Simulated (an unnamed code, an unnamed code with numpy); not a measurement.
# BAs under biaxial strain, [111] free, part 3 of 3

How do the gap, the valleys and the masses of BAs change in a film strained to its substrate, grown along [111]? The cell was relaxed beforehand at this level; its volume lies 0.3 % over that of the starting entry.

unnamed code; DFT r2SCAN, spin-orbit coupling, plane waves, PAW; PAW set soft_1.

So far, gap (eV): step 4 (band edges, strain +0 %) 1.31; step 10 (strain -0.01) 1.25; step 12 (strain 0.01) 1.29; step 14 (strain -0.015) 1.21; step 16 (strain 0.015) 1.27.

## Step 18: Band edges, strain -2 %

Contents of input.yaml:

```yaml
crystal:
  lattice:
    - [0.0387355065, 2.3821251043, 2.3821251043]
    - [2.3821251043, 0.0387355065, 2.3821251043]
    - [2.3821251043, 2.3821251043, 0.0387355065]
  atoms:
    - { symbol: B, position: [-0.0007124481, -0.0007124481, -0.0007124481] }
    - { symbol: As, position: [0.7507124481, 0.7507124481, 0.7507124481] }
kpoints:
  mp_grid: { grid: [8, 8, 8] }
hamiltonian:
  xc: r2scan
  pseudopotentials: { kind: paw_fr, paw: { folder: soft_1 } }
scf:
  occupations: { method: gaussian, width: 0.01 }
  n_extra_bands: 16
output:
  eigenvalues: true
  eigenstates:
    kpoints:
      - [-0.001942059, 0.404386744, 0.404386744]
      - [-0.001892739, 0.407419759, 0.407419759]
      - [0.001090957, 0.404436063, 0.407419759]
      - [0.001090957, 0.407419759, 0.404436063]
      - [0.000237482, 0.406566284, 0.408676076]
      - [-0.004051851, 0.406496535, 0.404386744]
      - [0.000237482, 0.408676076, 0.406566284]
      - [-0.004051851, 0.404386744, 0.406496535]
      [... 98 more points cut here ...]
magnetization:
  noncollinear: true
  spin_orbit: true
checkpoint:
  read: start.run
  write: ck
  compress: false
  write_wavefunctions: false
  write_every: 100000
```

Run with:

```sh
dft run input.yaml --threads 4 --pin off --max-ram 9216MiB --backend cpu --events-out ev --progress --plain --runs-dir out
```

Numbers of over 12 decimals in the logs are rounded to 6 here.

Output:

```text
[...]
Crystal: 2 atoms, lattice volume = 26.375 Å³
Basis set: ecut = 500 eV, 665 PW (Γ), exchange–correlation on 100×100×100 points (64 copies of the dense FFT grid, shifted against one another)
Bands: 34, of which v1, the nominal top of the filled ones, is band 18 counted from 1 (17 counted from 0)
Symmetry: 6 space group operations + 6 with time reversal
[...]
k-point 0: bands = [... 14 lower, 11.1822, 11.1822, 11.2760, 11.2760, 14.2676, 14.2676, 14.6998, 14.6998, ... 12 higher]
  k-point 1: bands = [... 14 lower, 10.4890, 10.4983, 10.7225, 10.7256, 14.6982, 14.7720, 15.0919, 15.1904, ... 12 higher]
  k-point 2: bands = [... 14 lower, 9.7134, 9.7153, 9.9146, 9.9170, 14.5373, 14.5512, 15.9486, 15.9733, ... 12 higher]
  k-point 64: bands = [... 14 lower, 9.2381, 9.2381, 9.3853, 9.3853, 14.6586, 14.6586, 16.3338, 16.3338, ... 12 higher]
[key lines of the parts left out:]
SCF converged after 2 iterations
Magnetization: |M| = 0.0000 μB,  M = (+0.0000, +0.0000, +0.0000) μB
Free energy (F): -5018.316254 eV
Fermi energy:    11.870426 eV
```

It took 29 s on 4 threads of Intel Xeon at 2.50GHz (Skylake/Cascade Lake), shared host; peak memory 0.59 GiB; 98 s of CPU time.

Principal masses from central differences at 0.008 and 0.03 1/Å; none where several bands meet, where no mass tensor could be fitted or where the gap at the point is too small for a parabola. Band extrema:

| band | point | k1 | k2 | k3 | valleys in the zone | degeneracy | E - E_VBM (eV) | direct gap there (eV) | m1 (m_e) | m2 (m_e) | m3 (m_e) | DOS mass of one valley (m_e) | conductivity mass (m_e) | non-parabolicity (1/eV) |
| --- | --- | --- | --- | --- | --- | --- | --- | --- | --- | --- | --- | --- | --- | --- |
| conduction | Γ-X | -0.0019 | 0.4044 | 0.4044 | 6 | 2 | 1.168 | 5.4 | 0.172 | 0.268 | 1.21 | 0.382 | 0.289 | - |
| valence | Γ | 0 | 0 | 0 | 1 | 2 | 0 | 2.992 | 0.171 | 0.171 | 0.545 | 0.252 | 0.222 | - |

The gap is 1.168 eV, -139 meV against the first member of the series.

## Step 19: Cell, strain +2 %

input.yaml, the sections that differ from step 18:

```yaml
crystal:
  lattice:
    - [-0.0381990155, 2.4008391373, 2.4008391373]
    - [2.4008391373, -0.0381990155, 2.4008391373]
    - [2.4008391373, 2.4008391373, -0.0381990155]
  atoms:
    - { symbol: B, position: [0.0, 0.0, 0.0] }
    - { symbol: As, position: [0.75, 0.75, 0.75] }
scf:
  occupations: { method: gaussian, width: 0.02 }
output:
  forces: true
  stress: true
  eigenvalues: true
relax:
  adjacent_minimum: "off"
  f_tol: 0.001
  max_steps: 60
# kpoints, hamiltonian, magnetization: as in step 18
# checkpoint: removed
```

Output:

```text
[...]
Crystal: 2 atoms, lattice volume = 28.337 Å³
Basis set: ecut = 500 eV, 719 PW (Γ), exchange–correlation on 100×100×100 points (64 copies of the dense FFT grid, shifted against one another)
Bands: 26, of which v1, the nominal top of the filled ones, is band 18 counted from 1 (17 counted from 0)
[...]
k-point 64: bands = [... 14 lower, 7.9112, 7.9112, 8.0546, 8.0546, 12.4210, 12.4210, 14.8681, 14.8681, ... 4 higher]
--- Relaxed structure (4 steps of the walk, 4 accepted, 0 SCFs on fresh bases) ---
  F+E_penalty+E_count = -5018.31891520 eV   max|allowed force component| = 2.342e-4 eV/Å
  atoms:
    - { symbol: B, position: [0.00058809, 0.00058809, 0.00058809] }
    - { symbol: As, position: [0.749412, 0.749412, 0.749412] }
[key lines of the parts left out:]
SCF converged after 2 iterations
Magnetization: |M| = 0.0000 μB,  M = (+0.0000, +0.0000, +0.0000) μB
Free energy (F): -5018.318915 eV
Fermi energy:    10.778638 eV
P = ⅓ Tr σ = -4.6133 GPa (-46.133 kbar)
```

Wall time 55 s (4 threads); peak memory 0.61 GiB; 3.2 min of CPU time.

With a free strain of -0.40 %, built into this cell, the stress on the free axis is gone.

## Step 20: Band edges, strain +2 %

Contents of input.yaml:

```yaml
crystal:
  lattice:
    - [-0.0381990155, 2.4008391373, 2.4008391373]
    - [2.4008391373, -0.0381990155, 2.4008391373]
    - [2.4008391373, 2.4008391373, -0.0381990155]
  atoms:
    - { symbol: B, position: [0.0005880898, 0.0005880898, 0.0005880898] }
    - { symbol: As, position: [0.7494119102, 0.7494119102, 0.7494119102] }
kpoints:
  mp_grid: { grid: [8, 8, 8] }
hamiltonian:
  xc: r2scan
  pseudopotentials: { kind: paw_fr, paw: { folder: soft_1 } }
scf:
  occupations: { method: gaussian, width: 0.01 }
  n_extra_bands: 16
output:
  eigenvalues: true
  eigenstates:
    kpoints:
      - [0.001109529, 0.401415259, 0.401415259]
      - [0.001060892, 0.404472102, 0.404472102]
      - [0.004166372, 0.401366623, 0.404472102]
      - [0.004166372, 0.404472102, 0.401366623]
      - [0.003236652, 0.403542383, 0.405738288]
      - [-0.001086377, 0.403611165, 0.401415259]
      - [0.003236652, 0.405738288, 0.403542383]
      - [-0.001086377, 0.401415259, 0.403611165]
      [... 98 more points cut here ...]
magnetization:
  noncollinear: true
  spin_orbit: true
checkpoint:
  read: start.run
  write: ck
  compress: false
  write_wavefunctions: false
  write_every: 100000
```

Output:

```text
[...]
Crystal: 2 atoms, lattice volume = 28.337 Å³
Basis set: ecut = 500 eV, 719 PW (Γ), exchange–correlation on 100×100×100 points (64 copies of the dense FFT grid, shifted against one another)
Bands: 34, of which v1, the nominal top of the filled ones, is band 18 counted from 1 (17 counted from 0)
Symmetry: 6 space group operations + 6 with time reversal
[...]
k-point 0: bands = [... 14 lower, 10.0282, 10.0282, 10.1431, 10.1431, 13.2016, 13.2016, 13.3490, 13.3490, ... 12 higher]
  k-point 1: bands = [... 14 lower, 9.4974, 9.5007, 9.6779, 9.6818, 13.4839, 13.5298, 13.8559, 13.8756, ... 12 higher]
  k-point 2: bands = [... 14 lower, 8.7909, 8.7921, 8.9561, 8.9585, 13.2231, 13.2339, 14.7166, 14.7234, ... 12 higher]
  k-point 64: bands = [... 14 lower, 7.9112, 7.9112, 8.0546, 8.0546, 12.4210, 12.4210, 14.8681, 14.8681, ... 12 higher]
[key lines of the parts left out:]
SCF converged after 2 iterations
Magnetization: |M| = 0.0000 μB,  M = (+0.0000, +0.0000, +0.0000) μB
Free energy (F): -5018.318915 eV
Fermi energy:    10.778848 eV
```

It took 27 s on 4 threads; peak memory 0.6 GiB.

Principal masses from central differences at 0.008 and 0.03 1/Å; none where several bands meet, where no mass tensor could be fitted or where the gap at the point is too small for a parabola. Band extrema:

| band | point | k1 | k2 | k3 | valleys in the zone | degeneracy | E - E_VBM (eV) | direct gap there (eV) | m1 (m_e) | m2 (m_e) | m3 (m_e) | DOS mass of one valley (m_e) | conductivity mass (m_e) | non-parabolicity (1/eV) |
| --- | --- | --- | --- | --- | --- | --- | --- | --- | --- | --- | --- | --- | --- | --- |
| conduction | Γ-X | 0.0011 | 0.4014 | 0.4014 | 6 | 2 | 1.256 | 5.171 | 0.179 | 0.263 | 1.17 | 0.38 | 0.293 | - |
| valence | Γ | 0 | 0 | 0 | 1 | 2 | 0 | 3.058 | 0.125 | 0.361 | 0.361 | 0.254 | 0.222 | - |

The gap is 1.256 eV, -50 meV against the first member of the series.

## Step 21: The series

This step: DFT r2SCAN, spin-orbit coupling, plane waves, PAW; PAW set soft_1 (unnamed code with numpy post-processing).

In-plane strain imposed, axis 111 free. Series, by row:

| imposed strain | strain of the first free axis | strain of the second free axis | pressure (GPa) | volume (Å³/atom) | gap (eV) | VBM | CBM | electron conductivity mass (m_e) | hole conductivity mass (m_e) | next valence level below the top (eV) |
| --- | --- | --- | --- | --- | --- | --- | --- | --- | --- | --- |
| -0.02 | 0.0043 | - | 5.55 | 13.19 | 1.168 | Γ | Γ-X (0,0.4,0.4) | 0.289 | 0.222 | 0.0938 |
| -0.015 | 0.00319 | - | 4.07 | 13.31 | 1.21 | Γ | Γ-X (0,0.4,0.4) | 0.287 | 0.221 | 0.0785 |
| -0.01 | 0.00211 | - | 2.65 | 13.43 | 1.248 | Γ | Γ-X (0,0.4,0.4) | 0.285 | 0.22 | 0.0572 |
| -0.005 | 0.00106 | - | 1.3 | 13.55 | 1.279 | Γ | Γ-X (0,0.4,0.4) | 0.285 | - | 0.0304 |
| 0 | 0 | - | 0 | 13.67 | 1.306 | Γ | Γ-X (0,0.4,0.4) | 0.285 | 0.29 | - |
| 0.005 | -0.00106 | - | -1.23 | 13.79 | 1.297 | Γ | Γ-X (0,0.4,0.4) | 0.286 | - | 0.0316 |
| 0.01 | -0.00201 | - | -2.42 | 13.92 | 1.285 | Γ | Γ-X (0,0.4,0.4) | 0.288 | 0.219 | 0.0617 |
| 0.015 | -0.003 | - | -3.54 | 14.04 | 1.271 | Γ | Γ-X (0,0.4,0.4) | 0.29 | 0.22 | 0.0898 |
| 0.02 | -0.00396 | - | -4.61 | 14.17 | 1.256 | Γ | Γ-X (0,0.4,0.4) | 0.293 | 0.222 | 0.1149 |

## Step 22: What came out

| Quantity | Value |
| --- | --- |
| strain -2 % | gap 1.168 eV, electron conductivity mass 0.289 mₑ |
| strain -1.5 % | gap 1.210 eV, electron conductivity mass 0.287 mₑ |
| strain -1 % | gap 1.248 eV, electron conductivity mass 0.285 mₑ |
| strain -0.5 % | gap 1.279 eV, electron conductivity mass 0.285 mₑ |
| strain +0 % | gap 1.306 eV, electron conductivity mass 0.285 mₑ |
| strain +0.5 % | gap 1.297 eV, electron conductivity mass 0.286 mₑ |
| strain +1 % | gap 1.285 eV, electron conductivity mass 0.288 mₑ |
| strain +1.5 % | gap 1.271 eV, electron conductivity mass 0.29 mₑ |
| strain +2 % | gap 1.256 eV, electron conductivity mass 0.293 mₑ |

**Reading.** Under compression the gap changes by -69 meV for each per cent of compression (line through 5 points, worst residual 5 meV). Under tension the gap changes by -25 meV for each per cent of tension (line through 5 points, worst residual 2 meV). At small strain the free axis responds with -0.21 times the imposed strain. The strain splits the valence top: the next level lies 57 meV below it at -1 % and 62 meV below it at +1 %. The structure type is kept, and no dislocations or phase changes relieve the strain. Valleys keep the names that they have in the unstrained crystal. The electron mass in the table averages three directions; which valleys are lowest decides the masses in and across the plane. Masses in the series are curvatures where the edge is a single band and thermal averages where it is degenerate or crowded, so they are not all alike in kind. Semilocal functionals usually give gaps that are too small, and light masses that are too light along with them. The PAW files were made for PBE, whichever functional acts on the valence electrons.

[Launcher and loader lines and one remark on files are left out of these logs.]

[Logs are printed without paths, hosts, clocks, repeated set-up lines and the standing remarks that a program may print on its own settings, such as how far it seeks lower states.]

[Hosts, paths, dates, database ids (printed as entryN), source tags and the programs' standing remarks are cut or masked in the printed files.]
